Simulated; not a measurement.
# P_Sr in SrO (Fm-3m), charge −1

Aim: the structure, spin and electronic states of P_Sr in SrO (Fm-3m) with charge −1. The model is a cell of 54 host atoms with 1 Sr taken out and 1 P put in.

Program: an electronic-structure code. Level of theory: plane-wave PAW DFT, r2SCAN; relaxation and single points of a defect supercell at fixed charge in a uniform background. Results are calculated unless marked as measured.

### Step 1. Set-up

The cell holds 54 atoms: 26 Sr, 27 O and 1 P. Its edges and angles: a = 10.947 Å, b = 10.947 Å, c = 10.947 Å, α = 60.0°, β = 60.0°, γ = 60.0°. It derives from SrO (space group Fm-3m). Nearest the centre at fractional (0.500, 0.500, 0.500): P27 at 0.00 Å, O30 at 2.58 Å, O36 at 2.58 Å, O52 at 2.58 Å, O48 at 2.58 Å, O46 at 2.58 Å, O34 at 2.58 Å, Sr11 at 3.65 Å. The cell carries charge −1.

Coordinates:

```xyz
54
Lattice="0.0000 7.7404 7.7404 7.7404 0.0000 7.7404 7.7404 7.7404 0.0000" Properties=species:S:1:pos:R:3 pbc="T T T"
Sr    2.5801    2.5801    2.5801
O     0.0000    0.0000    0.0000
Sr    5.1603    5.1603    2.5801
O     2.5801    2.5801    0.0000
Sr    7.7404    7.7404    2.5801
O     5.1603    5.1603    0.0000
Sr    5.1603    2.5801    5.1603
O     2.5801    0.0000    2.5801
Sr    7.7404    5.1603    5.1603
O     5.1603    2.5801    2.5801
Sr   10.3205    7.7404    5.1603
O     7.7404    5.1603    2.5801
Sr    7.7404    2.5801    7.7404
O     5.1603    0.0000    5.1603
Sr   10.3205    5.1603    7.7404
O     7.7404    2.5801    5.1603
Sr   12.9007    7.7404    7.7404
O    10.3205    5.1603    5.1603
Sr    2.5801    5.1603    5.1603
O     0.0000    2.5801    2.5801
Sr    5.1603    7.7404    5.1603
O     2.5801    5.1603    2.5801
Sr    7.7404   10.3205    5.1603
O     5.1603    7.7404    2.5801
Sr    5.1603    5.1603    7.7404
O     2.5801    2.5801    5.1603
P     7.7404    7.7404    7.7404
O     5.1603    5.1603    5.1603
Sr   10.3205   10.3205    7.7404
O     7.7404    7.7404    5.1603
Sr    7.7404    5.1603   10.3205
O     5.1603    2.5801    7.7404
Sr   10.3205    7.7404   10.3205
O     7.7404    5.1603    7.7404
Sr   12.9007   10.3205   10.3205
O    10.3205    7.7404    7.7404
Sr    2.5801    7.7404    7.7404
O     0.0000    5.1603    5.1603
Sr    5.1603   10.3205    7.7404
O     2.5801    7.7404    5.1603
Sr    7.7404   12.9007    7.7404
O     5.1603   10.3205    5.1603
Sr    5.1603    7.7404   10.3205
O     2.5801    5.1603    7.7404
Sr    7.7404   10.3205   10.3205
O     5.1603    7.7404    7.7404
Sr   10.3205   12.9007   10.3205
O     7.7404   10.3205    7.7404
Sr    7.7404    7.7404   12.9007
O     5.1603    5.1603   10.3205
Sr   10.3205   10.3205   12.9007
O     7.7404    7.7404   10.3205
Sr   12.9007   12.9007   12.9007
O    10.3205   10.3205   10.3205
```

Screening for the image-charge correction: ε∞ = 3.86, ε0 = 21.43, computed on the host (DFPT, PBEsol, on the r2SCAN cell), and a cell off the functional's own equilibrium shifts the ionic part.

The cell's shortest repeat is 10.9 Å.

### Step 2. Relaxing the atoms, r2SCAN

Each atom starts 0.05 Å or so off its site in a random direction: a symmetric start keeps its symmetry, and would miss off-centre moves and Jahn–Teller distortions. Forces are taken at one point at (¼, ¼, ¼). The cell holds 1 electron more than the neutral one, with a uniform background that keeps it neutral on the whole.

A first try with fixed occupations did not converge (80 cycles in all, 99 s). This run has a Fermi–Dirac width of 0.01 eV.

The input, qm1.relax_smeared/input.yaml:

```yaml
crystal:
  lattice:
    - [0.0, 2.58013597, 2.58013597]
    - [2.58013597, 0.0, 2.58013597]
    - [2.58013597, 2.58013597, 0.0]
  atoms:
    - { symbol: Sr, position: [0.5, 0.5, 0.5] }
    - { symbol: O, position: [0.0, 0.0, 0.0] }
  supercell: [3, 3, 3]
  defects: [{ substitution: { at: 26, symbol: P } }]
total_charge: -1
basis:
  ecutwfc: 500
  xc_grid: 2
hamiltonian:
  xc: r2scan
  pseudopotentials: { kind: paw, paw: { folder: soft_1 } }
kpoints:
  mp_grid: { grid: [1, 1, 1], shift: [0.25, 0.25, 0.25] }
scf:
  occupations: { method: fermi_dirac, width: 0.01 }
  max_iter: 80
output:
  forces: true
  charged_corrections: { epsilon: 3.86, static_epsilon: 21.43 }
relax:
  f_tol: 0.02
  max_steps: 80
  random_displacement: { amplitude: 0.05, seed: 1218 }
checkpoint:
  write: "../qm1.relax_smeared.run"
  compress: false
  write_wavefunctions: true
  write_every: 100000
```

Run with:

```sh
> dft run input.yaml --threads 4 --pin off --max-ram 15073MiB --backend cpu --events-out ev --progress --plain --runs-dir out
```

Numbers of over 12 decimals in the logs are rounded to 6 here.

What it wrote:

```text
[... repeated set-up lines and file paths are left out, and long positions are rounded to six places ...]
Engine: dft, aarch64-unknown-linux-gnu
Pseudopotentials: kind: paw
Pseudopotential: Sr, paw, valence charge 10, recommended cutoff 500 eV (meta_gga), soft_1/Sr.paw
Pseudopotential: O, paw, valence charge 6, recommended cutoff 500 eV (meta_gga), soft_1/O.paw
Pseudopotential: P, paw, valence charge 5, recommended cutoff 500 eV (meta_gga), soft_1/P.paw
Functional definition: r2SCAN
  parameter k0 = 0.174
  parameter k1 = 0.065
  parameter a1 = 4.9479
  exchange = r2scan_x(k0 = k0, k1 = k1, a1 = a1)
  correlation = r2scan_c
Crystal: 54 atoms, lattice volume = 927.516 Å³
Basis set: ecut = 500 eV, 23505 PW (Γ), exchange–correlation on 160×160×160 points (8 copies of the dense FFT grid, shifted against one another)
Bands: 268, of which v1, the nominal top of the filled ones, is band 214 counted from 1 (213 counted from 0)
Symmetry: 1 space group operations
k-points: 1
Non-local potential: Sr, projectors of the file, l = 0: 3, l = 1: 2, l = 2: 2
Non-local potential: O, projectors of the file, l = 0: 2, l = 1: 2, l = 2: 1
Non-local potential: P, projectors of the file, l = 0: 2, l = 1: 2, l = 2: 1
PAW form: soft (Blöchl's): semilocal exchange-correlation on the pseudo side does not see the compensation charge
PAW frozen core: Sr, regenerated for the run's functional (the file was generated under x = pbe(κ = 0.804, μ = 0.219515), c = pbe(β = 0.066725))
PAW frozen core: O, regenerated for the run's functional (the file was generated under x = pbe(κ = 0.804, μ = 0.219515), c = pbe(β = 0.066725))
PAW frozen core: P, regenerated for the run's functional (the file was generated under x = pbe(κ = 0.804, μ = 0.219515), c = pbe(β = 0.066725))
PAW one-centre angular grid: Sr, 302 points (default); XC on 160 Gauss nodes
PAW one-centre angular grid: O, 302 points (default); XC on 160 Gauss nodes
PAW one-centre angular grid: P, 302 points (default); XC on 160 Gauss nodes
Initial density: superposition of atomic densities (chi_scale 0.1, normalization cell, long waves kept (reshape's long-wave potential 0.30 eV rms))
Initial wavefunctions: pseudopotential atomic-orbital guess
Functional: x = r2scan, c = r2scan; τ floored in thin density (d = 2e-4 eV/Å³)
SCF iter   1: F=—  HF=-108624.071881 eV  |F-HF|=—  |Δ(HF+E_count)|=         —  Δρ=8.21e-2  dr2=8.33e1  dr2_τ=2.24e0  ethr=3.10e-3  ⟨swp⟩=12.0  Hψ=1623  notcnv=0  defer=16
preconditioner: auto → Resta (q_TF=auto, 2.398 Å⁻¹)  ε∞=3.4  [insulator: Δε(μ)=0.040 eV  Ē_g=15.247 eV  σ=0.010 eV  W_gap=0.76  n_scr=180 (ndim 8)  ℏωp=23.6 eV  f_vac=0.000  D(μ)=45.29/eV (n_scr^D=410)  ε∞_Penn≈3.4]
SCF iter   2: F=—  HF=-108615.139703 eV  |F-HF|=—  |Δ(HF+E_count)|=    8.93e0  Δρ=3.61e-2  dr2=1.47e1  dr2_τ=2.12e0  ethr=3.10e-3  ⟨swp⟩=4.0  Hψ=607  notcnv=0  defer=45
SCF iter   3: F=—  HF=-108614.110587 eV  |F-HF|=—  |Δ(HF+E_count)|=    1.03e0  Δρ=1.94e-2  dr2=4.10e0  dr2_τ=1.79e-1  ethr=3.10e-3  ⟨swp⟩=2.0  Hψ=482  notcnv=0  defer=45
SCF iter   4: F=—  HF=-108615.287562 eV  |F-HF|=—  |Δ(HF+E_count)|=    1.18e0  Δρ=2.21e-2  dr2=4.84e0  dr2_τ=2.75e-1  ethr=9.58e-4  ⟨swp⟩=3.0  Hψ=405  notcnv=0  defer=45
SCF iter   5: F=—  HF=-108615.062451 eV  |F-HF|=—  |Δ(HF+E_count)|=   2.25e-1  Δρ=1.14e-2  dr2=2.52e0  dr2_τ=7.06e-2  ethr=9.58e-4  ⟨swp⟩=3.0  Hψ=404  notcnv=0  defer=45
SCF iter   6: F=—  HF=-108614.958267 eV  |F-HF|=—  |Δ(HF+E_count)|=   1.04e-1  Δρ=1.17e-2  dr2=1.34e0  dr2_τ=3.70e-2  ethr=5.89e-4  ⟨swp⟩=5.0  Hψ=413  notcnv=0  defer=42
SCF iter   7: F=—  HF=-108614.927520 eV  |F-HF|=—  |Δ(HF+E_count)|=   3.07e-2  Δρ=6.68e-3  dr2=4.37e-1  dr2_τ=1.32e-2  ethr=3.14e-4  ⟨swp⟩=2.0  Hψ=227  notcnv=0  defer=42
SCF iter   8: F=—  HF=-108614.944575 eV  |F-HF|=—  |Δ(HF+E_count)|=   1.71e-2  Δρ=9.95e-3  dr2=9.70e-1  dr2_τ=3.19e-2  ethr=1.02e-4  ⟨swp⟩=2.0  Hψ=321  notcnv=0  defer=42
SCF iter   9: F=—  HF=-108614.924408 eV  |F-HF|=—  |Δ(HF+E_count)|=   2.02e-2  Δρ=4.25e-3  dr2=1.76e-1  dr2_τ=2.27e-3  ethr=1.02e-4  ⟨swp⟩=2.0  Hψ=236  notcnv=0  defer=42
SCF iter  10: F=—  HF=-108614.926914 eV  |F-HF|=—  |Δ(HF+E_count)|=   2.51e-3  Δρ=4.20e-3  dr2=1.74e-1  dr2_τ=5.18e-3  ethr=4.10e-5  ⟨swp⟩=2.0  Hψ=230  notcnv=0  defer=42
SCF iter  11: F=—  HF=-108614.926072 eV  |F-HF|=—  |Δ(HF+E_count)|=   8.42e-4  Δρ=3.16e-3  dr2=9.89e-2  dr2_τ=1.29e-3  ethr=4.06e-5  ⟨swp⟩=1.0  Hψ=226  notcnv=0  defer=42
SCF iter  12: F=—  HF=-108614.925236 eV  |F-HF|=—  |Δ(HF+E_count)|=   8.36e-4  Δρ=1.47e-3  dr2=2.09e-2  dr2_τ=7.22e-4  ethr=2.31e-5  ⟨swp⟩=1.0  Hψ=226  notcnv=0  defer=42
SCF iter  13: F=—  HF=-108614.925555 eV  |F-HF|=—  |Δ(HF+E_count)|=   3.18e-4  Δρ=1.51e-3  dr2=2.21e-2  dr2_τ=4.51e-4  ethr=4.88e-6  ⟨swp⟩=2.0  Hψ=240  notcnv=0  defer=42
SCF iter  14: F=—  HF=-108614.925696 eV  |F-HF|=—  |Δ(HF+E_count)|=   1.41e-4  Δρ=1.57e-3  dr2=2.40e-2  dr2_τ=6.96e-4  ethr=4.88e-6  ⟨swp⟩=2.0  Hψ=227  notcnv=0  defer=42
SCF iter  15: F=—  HF=-108614.925961 eV  |F-HF|=—  |Δ(HF+E_count)|=   2.65e-4  Δρ=2.07e-3  dr2=4.23e-2  dr2_τ=6.60e-4  ethr=4.88e-6  ⟨swp⟩=1.0  Hψ=309  notcnv=0  defer=42
SCF iter  16: F=—  HF=-108614.925040 eV  |F-HF|=—  |Δ(HF+E_count)|=   9.20e-4  Δρ=1.15e-4  dr2=1.10e-4  dr2_τ=5.35e-5  ethr=4.88e-6  ⟨swp⟩=1.0  Hψ=226  notcnv=0  defer=42
SCF iter  17: F=—  HF=-108614.926992 eV  |F-HF|=—  |Δ(HF+E_count)|=   1.95e-3  Δρ=7.04e-4  dr2=4.89e-3  dr2_τ=1.25e-4  ethr=2.56e-8  ⟨swp⟩=3.0  Hψ=562  notcnv=0  defer=42
SCF iter  18: F=—  HF=-108614.926919 eV  |F-HF|=—  |Δ(HF+E_count)|=   7.30e-5  Δρ=3.64e-4  dr2=1.29e-3  dr2_τ=1.75e-5  ethr=2.56e-8  ⟨swp⟩=2.0  Hψ=311  notcnv=0  defer=42
SCF iter  19: F=—  HF=-108614.926897 eV  |F-HF|=—  |Δ(HF+E_count)|=   2.13e-5  Δρ=6.80e-5  dr2=4.52e-5  dr2_τ=1.35e-6  ethr=2.56e-8  ⟨swp⟩=2.0  Hψ=229  notcnv=0  defer=42
SCF iter  20: F=—  HF=-108614.926898 eV  |F-HF|=—  |Δ(HF+E_count)|=   6.42e-7  Δρ=7.86e-5  dr2=6.09e-5  dr2_τ=1.48e-6  ethr=1.06e-8  ⟨swp⟩=1.0  Hψ=226  notcnv=0  defer=42
SCF iter  21: F=—  HF=-108614.926898 eV  |F-HF|=—  |Δ(HF+E_count)|=   2.71e-7  Δρ=6.62e-5  dr2=4.34e-5  dr2_τ=1.00e-6  ethr=1.06e-8  ⟨swp⟩=2.0  Hψ=227  notcnv=0  defer=42
SCF iter  22: F=-108614.926891 eV  HF=-108614.926897 eV  |F-HF|=5.97e-6  |Δ(HF+E_count)|=   7.05e-7  Δρ=3.14e-5  dr2=9.61e-6  dr2_τ=2.02e-7  ethr=2.34e-9  ⟨swp⟩=3.0  Hψ=728  notcnv=0
SCF 1 converged in 22 iterations: F = -108614.926891 eV  dr2 = 9.61e-6
  greatest PAW one-centre occupation: 0.989 electrons in one spin orbital (limit 2), on the Sr atom at site 22 (counted from 0), in its partial waves of l = 0
[...]
relax step   6: F+E_penalty+E_count = -108617.68079037 eV  Δ(F+E_penalty+E_count) = -5.743e-1 eV  max|allowed force component| = 1.268e0 eV/Å  Δτ_max = 0.1960 Å  (6 SCF iters, dr2 threshold 1.00e-4 eV, accepted)
relax step   7: F+E_penalty+E_count = -108618.32612136 eV  Δ(F+E_penalty+E_count) = -6.453e-1 eV  max|allowed force component| = 9.753e-1 eV/Å  Δτ_max = 0.1955 Å  (6 SCF iters, dr2 threshold 1.00e-4 eV, accepted)
relax step   8: F+E_penalty+E_count = -108618.82993076 eV  Δ(F+E_penalty+E_count) = -5.038e-1 eV  max|allowed force component| = 8.635e-1 eV/Å  Δτ_max = 0.1952 Å  (6 SCF iters, dr2 threshold 1.00e-4 eV, accepted)
relax step   9: F+E_penalty+E_count = -108619.07306834 eV  Δ(F+E_penalty+E_count) = -2.431e-1 eV  max|allowed force component| = 4.301e-1 eV/Å  Δτ_max = 0.1276 Å  (6 SCF iters, dr2 threshold 1.00e-4 eV, accepted)
relax step  10: F+E_penalty+E_count = -108619.16745648 eV  Δ(F+E_penalty+E_count) = -9.439e-2 eV  max|allowed force component| = 1.162e-1 eV/Å  Δτ_max = 0.1094 Å  (6 SCF iters, dr2 threshold 4.59e-5 eV, accepted)
relax step  11: F+E_penalty+E_count = -108619.17519781 eV  Δ(F+E_penalty+E_count) = -7.741e-3 eV  max|allowed force component| = 1.669e-1 eV/Å  Δτ_max = 0.0673 Å  (8 SCF iters, dr2 threshold 9.85e-7 eV, accepted)
relax step  12: F+E_penalty+E_count = -108619.19246343 eV  Δ(F+E_penalty+E_count) = -1.727e-2 eV  max|allowed force component| = 2.438e-2 eV/Å  Δτ_max = 0.0379 Å  (7 SCF iters, dr2 threshold 2.03e-6 eV, accepted)
relax step  13: F+E_penalty+E_count = -108619.19276202 eV  Δ(F+E_penalty+E_count) = -2.986e-4 eV  max|allowed force component| = 2.085e-2 eV/Å  Δτ_max = 0.0077 Å  (6 SCF iters, accepted)
SCF iter   1: F=—  HF=-108619.190922 eV  |F-HF|=—  |Δ(HF+E_count)|=         —  Δρ=2.01e-4  dr2=3.23e-4  dr2_τ=1.33e-3  ethr=6.47e-7  ⟨swp⟩=6.0  Hψ=723  notcnv=0  defer=46
SCF iter   2: F=—  HF=-108619.191200 eV  |F-HF|=—  |Δ(HF+E_count)|=   2.78e-4  Δρ=1.04e-4  dr2=8.02e-5  dr2_τ=3.53e-6  ethr=7.55e-8  ⟨swp⟩=2.0  Hψ=497  notcnv=0  defer=46
SCF iter   3: F=—  HF=-108619.192925 eV  |F-HF|=—  |Δ(HF+E_count)|=   1.73e-3  Δρ=5.50e-5  dr2=2.31e-5  dr2_τ=2.94e-6  ethr=1.87e-8  ⟨swp⟩=2.0  Hψ=410  notcnv=0  defer=46
SCF iter   4: F=—  HF=-108619.192922 eV  |F-HF|=—  |Δ(HF+E_count)|=   3.09e-6  Δρ=1.05e-5  dr2=9.90e-7  dr2_τ=7.85e-8  ethr=5.40e-9  ⟨swp⟩=2.0  Hψ=410  notcnv=0  defer=46
SCF iter   5: F=-108619.192923 eV  HF=-108619.192923 eV  |F-HF|=1.92e-8  |Δ(HF+E_count)|=   3.82e-7  Δρ=3.16e-6  dr2=8.23e-8  dr2_τ=7.94e-9  ethr=2.34e-11  ⟨swp⟩=4.0  Hψ=1192  notcnv=0
SCF 14 converged in 5 iterations: F = -108619.192923 eV  dr2 = 8.23e-8
relax step  14: F+E_penalty+E_count = -108619.19292276 eV  Δ(F+E_penalty+E_count) = -1.607e-4 eV  max|allowed force component| = 1.276e-2 eV/Å  Δτ_max = 0.0069 Å  (5 SCF iters, accepted)
NSCF: frozen V_eff on 1 k-points
the band table was solved once a step of the walk had ended and its energy, with any forces and stress, was formed, with the checks that follow a solve (1305 applications of the Hamiltonian). They found nothing against the state; [...]
iter 1 solved again at ethr=1.93e-11 eV; its pass at ethr=3.10e-3 eV (dr2=8.25e-8 eV) is discarded
SCF iter   1: F=—  HF=-108619.192923 eV  |F-HF|=—  |Δ(HF+E_count)|=         —  Δρ=3.16e-6  dr2=8.24e-8  dr2_τ=7.94e-9  ethr=1.93e-11  ⟨swp⟩=1.0  Hψ=747  notcnv=0
SCF iter   2: F=-108619.192923 eV  HF=-108619.192923 eV  |F-HF|=1.19e-8  |Δ(HF+E_count)|=   2.56e-8  Δρ=1.71e-6  dr2=2.81e-8  dr2_τ=1.43e-9  ethr=1.92e-11  ⟨swp⟩=5.0  Hψ=838  notcnv=0
SCF 15 converged in 2 iterations: F = -108619.192923 eV  dr2 = 2.81e-8
NSCF: frozen V_eff on 1 k-points
the band table was solved once a step of the walk had ended and its energy, with any forces and stress, was formed, with the checks that follow a solve (959 applications of the Hamiltonian). They found nothing against the state; [...]
SCF converged after 2 iterations
Free energy (F): -108619.192923 eV
Harris-Foulkes:  -108619.192923 eV  (|F-HF|=1.19e-8)
Internal energy: -108619.192923 eV  (E = F + TS)
E sigma→0 (E₀):  -108619.192923 eV
Fermi energy:    10.655075 eV
--- Per-component energies (eV) ---
  E_band       = -1918.262029
  E_kinetic    = 10804.761515
  E_local      = -24050.241785  (includes V_loc(G=0)·N_el)
  E_nonlocal   = 7476.815822
  E_hartree    = 6562.743124
  E_xc         = -6339.460531
  E_vxc        = -7354.247116  (∫ρ·V_xc dr)
  E_paw        = -75515.432143  (= ΣΔE_a)
  E_vpaw       = -2342.833530  (= ΣTr[D̂ρ^β])
  E_aug_tail   = 0.007159  (compensation charges beyond the density's cutoff)
  E_vtau       = 421.990388  (kinetic-family band-sum trace: ∫τ·v_τ [+ j·A + Jᵃ·Aᵃ] dr)
  E_ewald      = -27553.635889
  E_core_change = -4.750194  (= ΣΔE_core)
  E_smearing   = -0.000000  (= −TS)
  E_closure    = -0.000000  (closes the sum)
  E_deformation_potential = -18.262055  (in the stress; not in F)
  Σ components = -108619.192923   (vs F -108619.192923, Δ=0.00e0)
--- Forces (eV/Å), atoms counted from 1 ---
  atom   1  Sr    -0.00021640    -0.00220643    -0.00161556
  atom   2  O      0.00201320    -0.00027948     0.00047508
  [... 6 atoms left out ...]
  atom   9  Sr     0.00109134     0.00131980    -0.00093730
  [... 1 atom left out ...]
  atom  11  Sr     0.00059150    -0.00153501    -0.00177986
  [... 3 atoms left out ...]
  atom  15  Sr     0.00178977    -0.00265585    -0.00688720
  [... 11 atoms left out ...]
  atom  27  P      0.01280661     0.00004517    -0.00322145
  [... 2 atoms left out ...]
  atom  30  O     -0.00153124    -0.00085335    -0.00226578
  [... 3 atoms left out ...]
  atom  34  O      0.00219562     0.00125341     0.00162986
  [... 1 atom left out ...]
  atom  36  O     -0.00679558    -0.00549452     0.00360668
  [... 9 atoms left out ...]
  atom  46  O     -0.00202268     0.00085408    -0.00003549
  [... 1 atom left out ...]
  atom  48  O     -0.00071665     0.00036808     0.00094298
  [... 3 atoms left out ...]
  atom  52  O      0.00192623    -0.00016625     0.00161512
  [... 2 atoms left out ...]
  max |Σ_I F_I| component: 7.53e-3 eV/Å
--- Charged-cell corrections in eV (Makov–Payne, q = -1.000 e, ε = 21.430) ---
  F (periodic)     = -108619.192923  (uncorrected; the corrections below are reported, never added to it)
  E_corr1          = +0.099502  (monopole, q²α_M/2εL)
  F Makov-Payne    = -108619.093421  (F + E_corr1; no measured alignment; for a localised charge, not one spread in a band: unchecked)
  no potential alignment in this run, which stands beside a crystal: run the host's input off dft write-host-input, and read the two finished runs by dft place-levels (neither reads a slab, a wire or a sheet, whose cell leaves a vacuum)
--- Band table (eV) ---
  k-point 0: bands = ["-26.2530", "-26.2302", "-26.1508", "-26.1274", [... 260 left out ...] "15.3748", "15.4326", "15.4886", "15.5865"]
--- Relaxed structure (14 steps of the walk, 14 accepted, 0 SCFs on fresh bases) ---
  F+E_penalty+E_count = -108619.19292276 eV   max|allowed force component| = 1.276e-2 eV/Å
  atoms:
    - { symbol: Sr, position: [0.161415, 0.169273, 0.167995] }
    - { symbol: O, position: [-0.000319, -0.013547, 0.013707] }
    [... 6 atoms left out ...]
    - { symbol: Sr, position: [0.169519, 0.492113, 0.508130] }
    [... 1 atom left out ...]
    - { symbol: Sr, position: [0.169673, 0.500107, 0.832314] }
    [... 3 atoms left out ...]
    - { symbol: Sr, position: [0.178450, 0.825905, 0.507939] }
    [... 11 atoms left out ...]
    - { symbol: P, position: [0.499851, 0.593234, 0.406543] }
    [... 2 atoms left out ...]
    - { symbol: O, position: [0.316204, 0.320929, 0.679179] }
    [... 3 atoms left out ...]
    - { symbol: O, position: [0.362715, 0.682789, 0.317672] }
    [... 1 atom left out ...]
    - { symbol: O, position: [0.305572, 0.674178, 0.712443] }
    [... 9 atoms left out ...]
    - { symbol: O, position: [0.693798, 0.287753, 0.326025] }
    [... 1 atom left out ...]
    - { symbol: O, position: [0.683159, 0.320978, 0.679268] }
    [... 3 atoms left out ...]
    - { symbol: O, position: [0.636643, 0.682405, 0.317367] }
    [... 2 atoms left out ...]
```

Elapsed: 5.5 min, on 4 threads of Arm Neoverse V1, shared host; peak memory 2.2 GiB.

Relaxation path:

| step | energy less that of the first step (eV) | largest force component (eV/Å) |
| --- | --- | --- |
| 1 | 0.0000 | 1.8013 |
| 2 | -1.3592 | 0.6332 |
| 3 | -1.6201 | 0.5847 |
| 4 | -1.7544 | 0.6167 |
| 5 | -2.1796 | 1.1505 |
| 6 | -2.7539 | 1.2676 |
| 7 | -3.3992 | 0.9753 |
| 8 | -3.9030 | 0.8635 |
| 9 | -4.1462 | 0.4301 |
| 10 | -4.2406 | 0.1162 |
| 11 | -4.2483 | 0.1669 |
| 12 | -4.2656 | 0.0244 |
| 13 | -4.2659 | 0.0209 |
| 14 | -4.2660 | 0.0128 |

The atoms that moved most (Å, from the sites as typed, ahead of the random displacement, the mean shift of all atoms taken out):

```
atom      dx      dy      dz  length
 P27  -0.003  -0.720   0.719   1.017
 O36   0.411   0.144  -0.158   0.464
 O46  -0.411   0.158  -0.144   0.463
 O52  -0.003  -0.351  -0.112   0.368
 O34   0.002   0.111   0.351   0.368
Sr31   0.000  -0.256   0.256   0.362
 O48   0.001   0.230   0.031   0.232
 O30   0.000  -0.031  -0.230   0.232
```

The largest force component ends at 0.0128 eV/Å, within the tolerance of 0.02 eV/Å. The energy fell by 4.27 eV, counted from the randomly displaced start.

Neighbours of P27 at the end:

```csv
atom,distance (Å)
O52,1.787
O34,1.788
Sr31,2.994
Sr25,3.166
Sr43,3.168
Sr33,3.170
Sr15,3.171
O46,3.232
O36,3.238
```

Among the atoms that came to bonding distance: O34–P27 1.79 Å (from 2.58); O52–P27 1.79 Å (from 2.58).

[end of part 1 of 2]

[Logs are printed without paths, hosts, clocks, repeated set-up lines and the standing remarks that a program may print on its own settings, such as how far it seeks lower states.]

[Hosts, paths, dates, database ids (printed as entryN), source tags and the programs' standing remarks are cut or masked in the printed files.]

[A defect's name tells the site on which it was built; relaxed atoms can leave that site.]

[For some hosts the program warned that the k-mesh of the response run may be too coarse for force constants and the static dielectric constant; such warnings are not shown here.]
